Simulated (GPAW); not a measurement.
## Al2ZnSe4 (I-4): the Al K absorption edge

How does the Al K edge of Al2ZnSe4 (I-4) move when the bonds are compressed or stretched?

Main program and level: GPAW 26.7.0; X-ray absorption from dipole matrix elements to empty bands, plane-wave PAW LDA.

### 1. The starting structure

Symmetry: I-4, No. 82, tetragonal system. Conventional cell: a = 5.503 Å, b = 5.503 Å, c = 10.900 Å, α = 90.00°, β = 90.00°, γ = 90.00°. Nearest to Se lie 2 Al at 2.38 Å and 1 Zn at 2.44 Å. Nearest to Zn lie 4 Se at 2.44 Å. Al has 4 Se at 2.38 Å nearest. Nearest to Al lie 4 Se at 2.38 Å. Farther neighbours and most contacts between anions are not listed.

Coordinates:

```
Se Zn Al
1.0
    -2.75150    2.75150    5.45000
     2.75150   -2.75150    5.45000
     2.75150    2.75150   -5.45000
Se Zn Al
4 1 2
Direct
  0.13000 0.62000 0.01000
  0.88000 0.87000 0.49000
  0.61000 0.12000 0.99000
  0.38000 0.39000 0.51000
  0.00000 0.00000 0.00000
  0.50000 0.50000 0.00000
  0.75000 0.25000 0.50000
```

### 2. The field without a hole

The ground state comes first: it tells whether the system has a gap, which decides how the excited electron is treated.

scf.py

```python
import numpy as np
from ase import Atoms
from ase.parallel import parprint, paropen
from gpaw import GPAW, PW, FermiDirac, Mixer, MixerDif, setup_paths
from gpaw.test import gen
setup_paths.insert(0, '.')
gen('Al', name='nch1s', xcname='LDA', corehole=(1, 0, 0), write_xml=True)
from gpaw.mpi import world
world.barrier()

atoms = Atoms('Se4ZnAl2',
    cell=[[-2.7515, 2.7515, 5.45],
     [2.7515, -2.7515, 5.45],
     [2.7515, 2.7515, -5.45]],
    scaled_positions=[[0.13, 0.62, 0.01],
     [0.88, 0.87, 0.49],
     [0.61, 0.12, 0.99],
     [0.38, 0.39, 0.51],
     [0, 0, 0],
     [0.5, 0.5, 0],
     [0.75, 0.25, 0.5]],
    pbc=True)
atoms.calc = calc = GPAW(legacy_gpaw=True, mode=PW(430, force_complex_dtype=True), xc='LDA', setups={5: 'nch1s'},
    kpts={'size': (6, 6, 6), 'gamma': True}, occupations=FermiDirac(0.05),
    charge=0, mixer=Mixer(0.1, 5, 50), maxiter=150,
    convergence={'density': 0.0001, 'eigenstates': 1e-6}, txt='scf.txt')
energy = atoms.get_potential_energy() + calc.get_reference_energy()
ef = calc.get_fermi_level()
out = dict(energy=energy, fermi=ef, forces=atoms.get_forces().tolist())
parprint(f'all-electron energy {energy:.4f} eV, Fermi level {ef:.4f} eV')
ev = np.array([[calc.get_eigenvalues(k, s) for k in range(len(calc.get_ibz_k_points()))] for s in range(calc.get_number_of_spins())])
out['homo'], out['lumo'], out['counts'] = ev[ev < ef].max(), ev[ev > ef].min(), sorted(set((ev < ef).sum((0, 2)).tolist()))
out['filled'] = (ev[:, 0] < ef).sum(1).tolist()
import json
with paropen('out.json', 'w') as f:
    json.dump(out, f)
```

On the command line:

```console
$ OMP_NUM_THREADS=1 mpirun -n 4 gpaw python scf.py
```

Numbers of over 12 decimals in the logs are rounded to 6 here.

Log:

```text
Input parameters:
  convergence: {density: 0.0001,
                eigenstates: 1e-06}
  kpts: {gamma: True,
         size: (6, 6, 6)}
  maxiter: 150
  mixer: {backend: pulay,
          beta: 0.1,
          method: separate,
          nmaxold: 5,
          weight: 50}
  mode: {ecut: 430.0,
         force_complex_dtype: True,
         name: pw}
  occupations: {fixmagmom: False,
                name: fermi-dirac,
                width: 0.05}
  setups: {5: nch1s}

Initialize ...

[... PAW data sets ...]

Reference energy: -326013.438887  # eV

Spin-paired calculation

[... convergence settings ...]
Symmetries present (total): 4
  [... symmetry matrices ...]

216 k-points: 6 x 6 x 6 Monkhorst-Pack grid + [1/12,1/12,1/12]
36 k-points in the irreducible part of the Brillouin zone
       k-points in crystal coordinates                weights
   0:     0.00000000    0.00000000    0.00000000          1/216
   1:     0.16666667   -0.16666667    0.00000000          4/216
   2:     0.16666667   -0.16666667    0.16666667          4/216
   3:     0.16666667    0.00000000    0.00000000          8/216
   4:     0.16666667    0.16666667   -0.16666667          2/216
   5:     0.33333333   -0.33333333   -0.16666667          4/216
   6:     0.33333333   -0.33333333    0.00000000          4/216
   7:     0.33333333   -0.33333333    0.16666667          4/216
   8:     0.33333333   -0.33333333    0.33333333          4/216
   9:     0.33333333   -0.16666667   -0.16666667          8/216
          ...
  35:     0.50000000    0.50000000    0.50000000          1/216

Wave functions: Plane wave expansion
  Cutoff energy: 430.000 eV
  Number of coefficients (min, max): 3327, 3363
  Pulay-stress correction: 0.000000 eV/Ang^3 (de/decut=0.000000)
  Using FFTW library
  Wavefunction extrapolation:
    Improved wavefunction reuse through dual PAW basis

Occupation numbers: Fermi-Dirac:
  width: 0.0500  # eV

Eigensolver
   Davidson(niter=2)

Densities:
  Coarse grid: 35*35*35 grid
  Fine grid: 70*70*70 grid
  Total Charge: 0.000000

Density mixing:
  Method: separate
  Backend: pulay
  Linear mixing parameter: 0.1
  old densities: 5
  Width of damping distribution: 1.1
  Damping of long wavelength oscillations: 50

[... Hamiltonian set-up ...]
Number of atoms: 7
Number of atomic orbitals: 33
Number of bands in calculation: 30
Number of valence electrons: 42
Bands to converge: occupied

... initialized

Initializing position-dependent things.

Density initialized from atomic densities
Creating initial wave functions:
  30 bands from LCAO basis set

            Se

        Al

          Al
          Se
            Se

              Se
        Zn

Atomic positions and initial magnetic moments

Positions:
   0 Se     1.375750   -1.320720    4.033000    ( 0.0000,  0.0000,  0.0000)
   1 Se     1.320720    1.375750    6.867000    ( 0.0000,  0.0000,  0.0000)
   2 Se     1.375750    4.072220   -1.417000    ( 0.0000,  0.0000,  0.0000)
   3 Se     1.430780    1.375750    1.417000    ( 0.0000,  0.0000,  0.0000)
   4 Zn     0.000000    0.000000    0.000000    ( 0.0000,  0.0000,  0.0000)
   5 Al     0.000000    0.000000    5.450000    ( 0.0000,  0.0000,  0.0000)
   6 Al     0.000000    2.751500    2.725000    ( 0.0000,  0.0000,  0.0000)

Unit cell:
           periodic     x           y           z      points  spacing
  1. axis:    yes   -2.751500    2.751500    5.450000    35     0.1404
  2. axis:    yes    2.751500   -2.751500    5.450000    35     0.1404
  3. axis:    yes    2.751500    2.751500   -5.450000    35     0.1112

  Lengths:   6.696567   6.696567   6.696567
  Angles:  131.479470 131.479470  71.052401

Effective grid spacing dv^(1/3) = 0.1567

iter:   1   -33.102745
iter:   2   -32.987750   -1.21  -1.03
iter:   3   -32.554188   -1.39  -1.10
iter:   4   -32.566086   -1.83  -1.36
iter:   5   -32.531170   -1.92  -1.61
iter:   6   -32.501165   -2.81  -2.21
iter:   7   -32.499926   -3.30  -2.38
iter:   8   -32.499519c  -4.20  -2.88
iter:   9   -32.499277c  -4.75  -2.92
iter:  10   -32.499263c  -5.54  -3.27
iter:  11   -32.499259c  -6.15c -3.44
iter:  12   -32.499259c  -5.95  -3.53
iter:  13   -32.499255c  -7.01c -3.88
iter:  14   -32.499251c  -6.08c -4.00
iter:  15   -32.499251c  -7.66c -4.67c

Converged after 15 iterations.

Dipole moment: (-2.187306, 2.187306, -0.000000) |e|*Ang

Energy contributions relative to reference atoms: (reference = -326013.438887)

Kinetic:        +56.881501
Potential:      -51.166278
External:        +0.000000
XC:             -38.018270
Entropy (-ST):   -0.000000
Local:           -0.196204
SIC:             +0.000000
--------------------------
Free energy:    -32.499251
Extrapolated:   -32.499251

Showing only first 2 kpts
 Kpt  Band  Eigenvalues  Occupancy
  0    19      3.47739    2.00000
  0    20      3.47739    2.00000
  0    21      5.66987    0.00000
  0    22      6.16616    0.00000

  1    19      3.12092    2.00000
  1    20      3.46818    2.00000
  1    21      6.43218    0.00000
  1    22      6.95425    0.00000

Fermi level: 4.53722

Gap: 2.192 eV
Transition (v -> c):
  (s=0, k=0, n=20, [0.00, 0.00, 0.00]) -> (s=0, k=0, n=21, [0.00, 0.00, 0.00])
No difference between direct/indirect transitions

Forces in eV/Ang:
  0 Se    0.30721    0.04956   -0.10189
  1 Se   -0.04956    0.30721    0.10189
  2 Se   -0.30721   -0.04956   -0.10189
  3 Se    0.04956   -0.30721    0.10189
  4 Zn    0.00000    0.00000    0.00000
  5 Al    0.00000    0.00000    0.00000
  6 Al    0.00000    0.00000    0.00000
Scalar-relativistic atomic LDA calculation for Al (Aluminium, Z=13)
Core hole in 1s state (1s occupation: 2.0)
450 radial gridpoints.
|------------------------------------------------|
|------------------------------------------------|
[... the atom generator's iteration count ...]

Energy contributions:
-------------------------
Kinetic:     +241.907748
XC:           -17.475820
Potential:   -466.184455
-------------------------
Total:       -241.752526

state      eigenvalue         ekin         rmax
-----------------------------------------------
1s^2.0 :   -55.275624    79.068605        0.079
2s^2.0 :    -3.950529    10.716381        0.498
2p^6.0 :    -2.562254     9.904148        0.428
3s^2.0 :    -0.287726     1.129441        2.062
3p^1.0 :    -0.102289     0.654006        2.636
-----------------------------------------------
(units: Bohr and Hartree)

Generating PAW setup
Kinetic energy of the core from tauc = 239.438228
Cutoffs:
rc(s)=2.050
rc(p)=2.050
rc(d)=2.050
rc(vbar)=1.845
rc(comp)=2.050
rc(nct)=2.050

Kinetic energy of the core states: 238.994859
Charge: 0.0
Core electrons: 10.0
Valence electrons: 3.0
Pseudo-core charge: 0.393537
Shape function alpha=2.380
Pseudo-electron charge 3.499916
state    eigenvalue         norm
--------------------------------
3s(2) :    -0.287726     1.053448
*s    :     0.712274
3p(1) :    -0.102289     0.999482
*p    :     0.897711
*d    :     0.000000
--------------------------------

Diagonalizing with gridspacing h=0.050

state   all-electron     PAW
-------------------------------
3s:      -0.287726    -0.287811
3p:      -0.102289    -0.102345
*d:                    0.027274
*f:                    0.064816
-------------------------------
all-electron energy -326045.9381 eV, Fermi level 4.5372 eV
```

Wall time 35 s (4 MPI ranks of Arm Neoverse V1, shared host); peak memory 0.25 GiB.

The mesh shows a gap of 2.19 eV, so the hole is first treated in a charged cell, without the excited electron.

### 3. Reference energy of the cell

The photon energy needs a difference of total energies, so the cell and mesh of the coming hole run are first run without a hole.

This run holds the same structure in another cell (a 6.697 → 5.503 Å, b 6.697 → 5.503 Å, α 131.5 → 114.3°, β 131.5 → 114.3°, γ 71.1 → 90.0°).

scf.py: that of step 2 with these lines changed.

```diff
@@ -11,9 +11,9 @@
 atoms = Atoms('Se4ZnAl2',
-    cell=[[-2.7515, 2.7515, 5.45],
-     [2.7515, -2.7515, 5.45],
-     [2.7515, 2.7515, -5.45]],
-    scaled_positions=[[0.13, 0.62, 0.01],
-     [0.88, 0.87, 0.49],
-     [0.61, 0.12, 0.99],
-     [0.38, 0.39, 0.51],
+    cell=[[-5.503, 0, 0],
+     [0, 5.503, 0],
+     [2.7515, -2.7515, -5.45]],
+    scaled_positions=[[0.38, 0.39, 0.26],
+     [0.13, 0.62, 0.74],
+     [0.88, 0.87, 0.26],
+     [0.61, 0.12, 0.74],
      [0, 0, 0],
@@ -23,3 +23,3 @@
 atoms.calc = calc = GPAW(legacy_gpaw=True, mode=PW(430, force_complex_dtype=True), xc='LDA', setups={5: 'nch1s'},
-    kpts={'size': (6, 6, 6), 'gamma': True}, occupations=FermiDirac(0.05),
+    kpts={'size': (4, 4, 4), 'gamma': True}, occupations=FermiDirac(0.02),
     charge=0, mixer=Mixer(0.1, 5, 50), maxiter=150,
```

Log:

```text
Input parameters:
  convergence: {density: 0.0001,
                eigenstates: 1e-06}
  kpts: {gamma: True,
         size: (4, 4, 4)}
  maxiter: 150
  mixer: {backend: pulay,
          beta: 0.1,
          method: separate,
          nmaxold: 5,
          weight: 50}
  mode: {ecut: 430.0,
         force_complex_dtype: True,
         name: pw}
  occupations: {fixmagmom: False,
                name: fermi-dirac,
[...]
warnings.warn('Using symmetrized grid: ({},{},{}).\n'.format(*N_c))
<dir> UserWarning: Using symmetrized grid: (35,35,35).

  warnings.warn('Using symmetrized grid: ({},{},{}).\n'.format(*N_c))
<dir> UserWarning: Initial realspace grid (27,27,35) inconsistent with symmetries.
  warnings.warn(
<dir> UserWarning: Using symmetrized grid: (35,35,35).

  warnings.warn('Using symmetrized grid: ({},{},{}).\n'.format(*N_c))
all-electron energy -326045.9365 eV, Fermi level 4.2875 eV
[key lines of the parts left out:]
Converged after 15 iterations.
Dipole moment: (-2.187252, -2.187252, -0.000000) |e|*Ang
Free energy:    -32.497629
Fermi level: 4.28752
```

Run time: 18 s. Hardware: 4 MPI ranks; peak memory 0.23 GiB; 70 s of CPU time.

Reference energy: -326045.937 eV with the cores included.

(Continued in part 2 of 3.)

[Banner, clock and machine lines of the logs are left out without a mark of their own.]

[Logs are printed without paths, hosts, clocks, repeated set-up lines and the standing remarks that a program may print on its own settings, such as how far it seeks lower states.]

[Hosts, paths, dates, database ids (printed as entryN), source tags and the programs' standing remarks are cut or masked in the printed files.]

[Lists of maxima count a maximum above −3 eV only where it reaches 4 % of the highest in the window and stands out from its surroundings by 2 % of it (1.5 % where it reaches 55 %); shoulders and weaker maxima are passed over, and of the rest the first, up to two pre-edge ones and the few strongest are named.]
